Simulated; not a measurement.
# The substitutional impurity C_O in MgO (Fm-3m) at charge 0, part 2 of 2

Wanted: the geometry of C_O at charge 0 in MgO (Fm-3m), and the states that it brings. We take a cell of 54 host atoms with 1 O taken out and 1 C put in.

Plane-wave PAW DFT, r2SCAN; relaxation and single points of a defect supercell.

So far: Starting point; Geometry, r2SCAN.

## Step 3: Levels and charges at this geometry

Level of this step: plane-wave PAW DFT, r2SCAN; single point of a neutral defect supercell on the structure relaxed with r2SCAN; PAW set soft_1.

Defect states can disperse in a cell of this size, so the energy is taken again at a 2×2×2 shifted mesh, on the relaxed structure. This run also reports how far each state near the gap is spread, and the spin density at the nuclei.

The sampling is now a 2×2×2 shifted mesh.

Contents of q0_M2.point/input.yaml:

```yaml
crystal:
  checkpoint: "../q0_M2.relax.run"
  host: checkpoint
basis:
  ecutwfc: 500
  xc_grid: 2
hamiltonian:
  xc: r2scan
  pseudopotentials: { kind: paw, paw: { folder: soft_1 } }
kpoints:
  mp_grid: { grid: [2, 2, 2], shift: [0.5, 0.5, 0.5] }
magnetization:
  spin_polarized: true
  initial_magnetization: 2
  spin_locking: { lock_magnetization: hard }
scf:
  occupations: { method: fermi_dirac, width: 0.01 }
  max_iter: 80
output:
  forces: true
  eigenvalues: true
  charged_corrections:
    epsilon: 3.24
    static_epsilon: 10.37
    defect_position: [0.5, 0.5, 0.5]
  eigenstates: { localisation: true }
  populations: true
  efg: {}
  band_densities: [{ bands: [v1, v1] }, { bands: [c1, c1] }]
  write_density: true
  write_potential: true
  volumetric_format: npy
checkpoint:
  read: "../q0_M2.relax.run"
  write: "../q0_M2.point.run"
  compress: false
  write_wavefunctions: false
  write_every: 100000
```

Started as:

```
dft run input.yaml --threads 4 --pin off --max-ram 15073MiB --backend cpu --events-out ev --progress --plain --runs-dir out
```

Numbers of over 12 decimals in the logs are rounded to 6 here.

Log:

```text
[...]
crystal.checkpoint: the structure is that of <dir>, a `relax` run, at its step 7: its result, under r2scan at a charge of 0 e; 54 atoms read, 0 with a starting moment; crystal.structure_sha256 for this input is
[...]
Crystal: 54 atoms, lattice volume = 502.776 Å³
Basis set: ecut = 500 eV, 12675 PW (Γ), exchange–correlation on 144×144×144 points (8 copies of the dense FFT grid, shifted against one another)
Bands: 270, of which v1, the nominal top of the filled ones, is band 215 counted from 1 (214 counted from 0)
Symmetry: 1 space group operations
[...]
k-points: 4 of 8 (time reversal used)
[...]
Stability of the state it starts from, as read at its close in the collinear treatment: not read, because the mixer in use, unlike msr1, does not test its closes by its own steps (another_mixer); its run was given moments
Starting moments: Σ|m| = 2 μB on 54 of 54 sites; this step starts from the density that it was given
[...]
SCF iter   9: F=-67130.289002 eV  HF=-67130.289002 eV  |F-HF|=1.40e-8  |Δ(HF+E_count)|=   1.57e-7  Δρ=1.52e-6 (↑1.52e-6 ↓1.52e-6)  dr2=3.07e-8  dr2_τ=5.38e-10  dr2_m=1.42e-9  M=2.000 μB ∫|m|=2.145 μB  ethr=2.33e-11  ⟨swp⟩=11.8  Hψ=13205  notcnv=0
SCF 1 converged in 9 iterations: F = -67130.289002 eV  dr2 = 3.07e-8
[...]
this state was not tested for a lower state beside it, because the mixer in use, unlike msr1, does not test its closes by its own steps (another_mixer; see scf.mixing.algorithm and scf.lower_state_search)
SCF converged after 9 iterations
Magnetization: 2.0000 μB (216.0000 up, 214.0000 down)
Absolute magnetization: 2.1353 μB (∫|ρ↑−ρ↓|, with the PAW one-centre terms)
[...]
Per-site moments (μB) at R_I (Å): [(-1.676280927337204e-5, 0.863881), (0.00117132, 0.865727), (0.000608849, 0.863999), [... 51 left out ...]
Free energy (F): -67130.289002 eV
[...]
Internal energy: -67130.289002 eV  (E = F + TS)
E sigma→0 (E₀):  -67130.289002 eV
Fermi energy:    10.181196 (↑ 11.535309, ↓ 10.181196) eV
[...]
--- Forces (eV/Å), atoms counted from 1 ---
  atom   1  Mg     0.00247551     0.00278637     0.00287314
  atom   2  O      0.00353738     0.00223088     0.00155252
  [... 9 atoms left out ...]
  atom  12  O     -0.02711463     0.00308320     0.03066013
  [... 3 atoms left out ...]
  atom  16  O     -0.02740269     0.02838924     0.00114166
  [... 11 atoms left out ...]
  atom  28  C     -0.00389902     0.00161084    -0.00273673
  atom  29  Mg     0.01757565     0.01608599    -0.02595510
  [... 2 atoms left out ...]
  atom  32  O      0.00071904     0.03061161    -0.02817658
  atom  33  Mg     0.01227453    -0.03039858     0.01942898
  [... 1 atom left out ...]
  atom  35  Mg     0.02839173    -0.01438970    -0.02127780
  [... 9 atoms left out ...]
  atom  45  Mg    -0.02901562     0.01434737     0.01971213
  [... 1 atom left out ...]
  atom  47  Mg    -0.01957606     0.02448234    -0.02079673
  [... 3 atoms left out ...]
  atom  51  Mg    -0.01882927    -0.01958690     0.02340985
  [... 3 atoms left out ...]
  max |Σ_I F_I| component: 3.92e-2 eV/Å
--- PAW observables at the nuclei: V_zz in 10²¹ V/m², potentials from the cell's mean, atoms counted from 1 ---
  [... 22 lines on atoms farther from the defect left out ...]
  atom  12  O  V_zz =    -0.478078   η = 0.8460   by run symmetry: allowed
            electrostatic potential = -624.250660 V   contact ρ = 2153.586163 e/Å³   contact ρ_s (e/Å³): all electrons +0.210180, valence +0.277297
  [... 6 lines on atoms farther from the defect left out ...]
  atom  16  O  V_zz =    -0.478908   η = 0.8437   by run symmetry: allowed
[...]
atom  28  C  V_zz =    -7.082346   η = 0.0002   by run symmetry: allowed
[...]
atom  29  Mg V_zz =    -0.909268   η = 0.0072   by run symmetry: allowed
[...]
atom  32  O  V_zz =    -0.478265   η = 0.8438   by run symmetry: allowed
[...]
atom  33  Mg V_zz =    -0.902559   η = 0.0078   by run symmetry: allowed
[...]
atom  35  Mg V_zz =    -0.917499   η = 0.0074   by run symmetry: allowed
[...]
atom  45  Mg V_zz =    -0.912417   η = 0.0080   by run symmetry: allowed
[...]
atom  47  Mg V_zz =    -0.895887   η = 0.0086   by run symmetry: allowed
[...]
atom  51  Mg V_zz =    -0.916467   η = 0.0078   by run symmetry: allowed
[...]
--- Band table (eV; the first three rows and the last of 8) ---
[...]
[... further k-points left out ...]
--- Löwdin populations: 54 sites ---
  site symbol       q [e]    m [muB]
     0     Mg      8.4325    -0.0000
     1      O      7.4242     0.0013
  [... 9 atoms left out ...]
    11      O      7.4094     0.0371
  [... 3 atoms left out ...]
    15      O      7.4094     0.0370
  [... 11 atoms left out ...]
    27      C      5.5411     1.7198
    28     Mg      8.4423    -0.0020
  [... 2 atoms left out ...]
    31      O      7.4094     0.0371
    32     Mg      8.4422    -0.0019
  [... 1 atom left out ...]
    34     Mg      8.4423    -0.0020
  [... 9 atoms left out ...]
    44     Mg      8.4423    -0.0020
  [... 1 atom left out ...]
    46     Mg      8.4422    -0.0019
  [... 3 atoms left out ...]
    50     Mg      8.4423    -0.0020
  [... 3 atoms left out ...]
  spilling = 0.008587 (of n_electrons = 430.000000)
--- Band densities, each state counted as filled ---
  window                                       electrons  max residual (eV)  cut levels
  bands: [v1, v1]                    1.000000 + 1.000000             2.9e-4           0
  bands: [c1, c1]                    1.000000 + 1.000000             2.9e-4           0
```

Wall time 2.5 min (4 threads of Arm Neoverse V1, shared host); peak memory 3.9 GiB.

The column dr2 measures how far the density is from self-consistency, as an energy; F and HF (Harris–Foulkes) agree once it is small.

Under r2SCAN at a 2×2×2 shifted mesh the largest force component on this structure is 0.03 eV/Å.

From eigenstates.tsv, first k-point; energies on the run's zero. The participation number counts the atoms that a state is spread over, of 54; bands count from 0.

```csv
spin,band,energy (eV),occupation,participation,largest share on,share
down,208,7.231,1.00,30.2,O48,0.04
down,209,7.313,1.00,24.1,O2,0.07
down,210,7.314,1.00,24.1,O54,0.07
down,211,7.564,1.00,27.9,O48,0.05
down,212,7.565,1.00,27.9,O36,0.05
down,213,9.572,1.00,2.8,C28,0.59
down,214,11.025,0.00,2.7,C28,0.59
down,215,11.026,0.00,2.7,C28,0.59
down,216,14.009,0.00,52.7,O6,0.02
down,217,15.873,0.00,52.5,O2,0.03
down,218,16.476,0.00,51.0,O2,0.03
up,210,7.279,1.00,23.4,O2,0.08
up,211,7.516,1.00,26.2,O52,0.05
up,212,7.516,1.00,26.2,O48,0.05
up,213,8.400,1.00,3.7,C28,0.50
up,214,8.402,1.00,3.7,C28,0.50
up,215,9.052,1.00,2.8,C28,0.59
up,216,13.977,0.00,52.9,O6,0.02
up,217,15.853,0.00,52.7,O2,0.02
up,218,16.466,0.00,50.9,O2,0.03
up,219,16.497,0.00,51.0,O16,0.03
up,220,16.498,0.00,51.0,O12,0.03
```

Under r2SCAN at the first k-point of a 2×2×2 shifted mesh, the highest filled state is spin down, spread over 3 of 54 atoms, and the lowest empty one, 1.45 eV above it, is spin down, spread over 3 of 54 atoms.

Löwdin populations of the atoms near the centre, and their excess over far atoms of the same element, which can also hold differences between inequivalent host sites (the log counts sites from 0):

```csv
atom,distance from the centre (Å),electrons,excess
C28,0.01,5.541,-
Mg35,2.16,8.442,0.007
Mg33,2.17,8.442,0.007
Mg51,2.17,8.442,0.007
Mg29,2.17,8.442,0.007
Mg47,2.17,8.442,0.007
Mg45,2.17,8.442,0.007
O16,2.97,7.409,-0.016
```

The largest moments in the atoms' spheres: C28 1.07, O32 0.04, O44 0.04, O12 0.04, O40 0.04, O24 0.04 μB.

Contact couplings A = (2/3) μ0 ge μB gN μN ρs / (2S h), for each element's most abundant magnetic isotope:

```csv
atom,isotope,distance from the centre (Å),contact spin density (e/Å³),A (MHz)
C28,13C,0.01,0.474,39.5
O44,17O,2.98,0.210,-9.4
O12,17O,2.97,0.210,-9.4
O32,17O,2.97,0.210,-9.4
O40,17O,2.98,0.210,-9.4
O16,17O,2.97,0.210,-9.4
O24,17O,2.98,0.210,-9.4
Mg33,25Mg,2.17,0.216,-4.4
Mg47,25Mg,2.17,0.216,-4.4
Mg35,25Mg,2.16,0.213,-4.3
```

Spin density in the ac plane at fractional y = 0.500, through the centre, with atoms of O and C within 0.45 Å of it.

Ten even steps from '_' (-0.01 e/Å³) to '@' (0.63 e/Å³), each cell a mean:
```
__________________________________________________
__________________________________________________
__________________________________________________
__________________________________________________
________....______________________________________
__________________________________________________
__________________________________________________
__________________________________________________
__________________..::..__________________________
__________________::==++::________________________
__________________..++@@**..______________________
____________________::**##++::____________________
______________________..==@@##::__________________
________________________::**##--..________________
__________________________..--::..________________
____________________________....__________________
__________________________________________________
__________________________________________________
________________________________________..________
________________________________________..________
__________________________________________________
__________________________________________________
__________________________________________________
__________________________________________________
```
Columns run along a (8.9 Å), rows up along c (8.9 Å). Atoms in or near the plane, at fractional coordinates: O at (0.17, 0.17), O at (0.16, 0.50), O at (0.17, 0.83), O at (0.50, 0.16), C at (0.50, 0.50), O at (0.50, 0.84), O at (0.83, 0.17), O at (0.84, 0.50), O at (0.83, 0.83).

Valence density in the ac plane at fractional y = 0.500, through the centre, with atoms of O and C within 0.45 Å of it. It is the smooth field of the valence electrons, not physical close to the nuclei.

Values in e/Å³, 13 rows by 16 columns, each cell a mean:
```
0.2 0.5 0.6 0.2 0.1 0.1 0.4 0.7 0.4 0.1 0.1 0.3 0.6 0.5 0.2 0.1
0.2 1.6 4.6 2.3 0.3 0.1 0.8 4.0 3.9 0.7 0.1 0.4 2.7 4.5 1.3 0.2
0.1 0.6 3.7 4.1 0.9 0.1 0.3 2.1 4.6 1.7 0.2 0.2 1.2 4.6 2.9 0.5
0.1 0.1 0.4 0.7 0.4 0.1 0.1 0.2 0.5 0.5 0.2 0.1 0.2 0.5 0.7 0.3
0.2 0.3 0.2 0.1 0.1 0.1 0.2 0.3 0.2 0.1 0.1 0.2 0.3 0.2 0.1 0.1
0.3 1.5 2.7 1.0 0.2 0.2 0.6 1.1 1.0 0.4 0.1 0.4 1.9 2.6 0.7 0.1
0.2 1.3 5.6 4.1 0.6 0.2 0.5 1.4 1.6 0.9 0.2 0.2 1.9 6.0 3.2 0.4
0.1 0.2 0.9 1.6 0.6 0.1 0.2 0.5 0.9 0.7 0.3 0.1 0.3 1.1 1.4 0.4
0.1 0.2 0.2 0.2 0.2 0.1 0.1 0.2 0.2 0.2 0.1 0.1 0.2 0.2 0.2 0.1
0.2 0.9 1.3 0.5 0.1 0.1 0.6 1.2 0.6 0.2 0.1 0.4 1.2 1.1 0.3 0.1
0.2 1.5 5.7 3.6 0.5 0.1 0.8 4.4 4.9 1.0 0.1 0.4 2.8 6.0 2.1 0.3
0.1 0.3 2.0 2.9 0.8 0.2 0.2 1.4 3.4 1.5 0.2 0.1 0.6 2.7 2.2 0.5
0.1 0.1 0.2 0.3 0.3 0.1 0.1 0.2 0.3 0.4 0.2 0.1 0.1 0.2 0.3 0.2
```
Columns run along a (8.9 Å), rows up along c (8.9 Å). Atoms in or near the plane, at fractional coordinates: O at (0.17, 0.17), O at (0.16, 0.50), O at (0.17, 0.83), O at (0.50, 0.16), C at (0.50, 0.50), O at (0.50, 0.84), O at (0.83, 0.17), O at (0.84, 0.50), O at (0.83, 0.83).

Electrostatic potential energy in the ac plane at fractional y = 0.500, through the centre, with atoms of O and C within 0.45 Å of it. With pseudopotentials it is smooth inside the atoms' cores, unlike the true potential.

Ten even steps from '0' (-32 eV) to '9' (12 eV), each cell a mean:
```
9999999999999999999999999
9987899999977999999879999
9952279999721499999313899
9961028999820059999400399
9984016999961039999820279
9998547999997569999985589
9999999999999999999999999
9999999999999999999999999
9999999999999999999999999
9987999999878999999879999
9941379999611599999413799
9950038999710059999400389
9983016999951039999820179
9998547999996358999985489
9999999999999999999999999
9999999999999999999999999
9999999999999999999999999
9987899999988999999879999
9952279999722699999314899
9960028999710169999400499
9983016999951039999720279
9998547999996359999984489
9999999999999999999999999
9999999999999999999999999
```
Columns run along a (8.9 Å; values clipped at the 3rd and 97th percentile), rows up along c (8.9 Å). Atoms in or near the plane, at fractional coordinates: O at (0.17, 0.17), O at (0.16, 0.50), O at (0.17, 0.83), O at (0.50, 0.16), C at (0.50, 0.50), O at (0.50, 0.84), O at (0.83, 0.17), O at (0.84, 0.50), O at (0.83, 0.83).

From the caveats of place-levels on the r2SCAN run of this state at a 2×2×2 shifted mesh, each cut to its opening words:

- charge 0 (2 μB): its alignment with the host at atomic sites is doubtful: the cell is too small to show whether the defect's potential has decayed: take a larger one
- charge 0 (2 μB): flagged: stability check not made

## Step 4: Results

| Item | Value |
| --- | --- |
| charge | 0 |
| total moment | 2.00 μB, locked in the input |
| energy gained in the first finished relaxation of this state as set up | 1.24 eV, from the randomly displaced start |
| largest displacement from the ideal sites | 0.08 Å |
| neighbours of C28 | Mg 2.17, Mg 2.17, Mg 2.17, Mg 2.17, Mg 2.17, Mg 2.17 Å |
| move of C28 off its site | 0.00 Å |
| highest filled state at the first k-point | spin down, spread over 3 of 54 atoms |
| lowest empty state at the first k-point | 1.45 eV above it, spin down, spread over 3 of 54 atoms |
| largest moment in an atom's sphere | 1.07 μB on C28 |
| largest contact hyperfine coupling | 39 MHz (13C, C28) |

In words: At charge 0 the cell relaxes by 1.24 eV from its start (a figure that depends in part on that start) in its first finished relaxation; after the last one (r2SCAN) atoms stand up to 0.08 Å from the ideal sites; at the first k-point the highest filled state is spread over 3 of 54 atoms and the lowest empty one lies 1.45 eV above it. place-levels (r2SCAN) holds charge 0 at 2 μB (lowest) and 0 μB (1.13 eV over the lowest), and puts (+1/0) at 1.80 eV and (0/−1) at 3.06 eV above the valence top, with a gap of 5.68 eV. The energy fell by 1.243 eV from the randomly displaced start; against the sites as typed, Mg47 ends farthest off, by 0.08 Å, once the mean shift is taken out. Limits: the images are only 8.9 Å apart; r2SCAN makes the gap too small and tends to spread out bound carriers.

[Logs are printed without paths, hosts, clocks, repeated set-up lines and the standing remarks that a program may print on its own settings, such as how far it seeks lower states.]

[Hosts, paths, dates, database ids (printed as entryN), source tags and the programs' standing remarks are cut or masked in the printed files.]

[A defect's name tells the site on which it was built; relaxed atoms can leave that site.]

[For some hosts the program warned that the k-mesh of the response run may be too coarse for force constants and the static dielectric constant; such warnings are not shown here.]
